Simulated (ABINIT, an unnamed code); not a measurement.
System: H, space group I4/mmm.

```
H
1.0
    -1.76440    1.76440    2.24972
     1.76440   -1.76440    2.24972
     1.76440    1.76440   -2.24972
H
2
Direct
  0.91573 0.91573 0.00000
  0.08427 0.08427 0.00000
```

Method: DFT PBEsol, scalar-relativistic, plane waves, PseudoDojo norm-conserving pseudopotentials (ABINIT 10.8.3). Settings: cutoff 32 Ha, 8×8×8 k-mesh, ecutsm 0.5 Ha, nonlocal form spherical harmonics, fixed occupations, q point (0, 0, 0), field response on, strain response on, tolvrs 1.00e-10.

Give the high-frequency dielectric tensor at this level of theory.

With one main axis (tetragonal system), two principal values must be equal and the third, along that axis, is free. The principal values of the high-frequency dielectric tensor are 1.40, 1.40 and 1.57.

High-frequency dielectric tensor:

```
1.40 0.00 0.00
0.00 1.40 0.00
0.00 0.00 1.57
```

Wall times in the study that this comes from, which may hold more runs than are used here (ABINIT, PBEsol, H, 2 atoms, k-mesh 8×8×8, cutoff 32 Ha), all on 2 MPI ranks of Arm Neoverse N1, shared host:

| run | wall time |
| --- | --- |
| single point | 5 s |
| zone-centre linear response | 74 s |

Each time is that of one step. Some steps read the files of earlier runs, which need not all be listed here.

[Host names and launcher messages were left out of these logs when they were recorded.]

[Logs are printed without paths, hosts, clocks, repeated set-up lines and the standing remarks that a program may print on its own settings, such as how far it seeks lower states.]

[Hosts, paths, dates, database ids (printed as entryN), source tags and the programs' standing remarks are cut or masked in the printed files.]
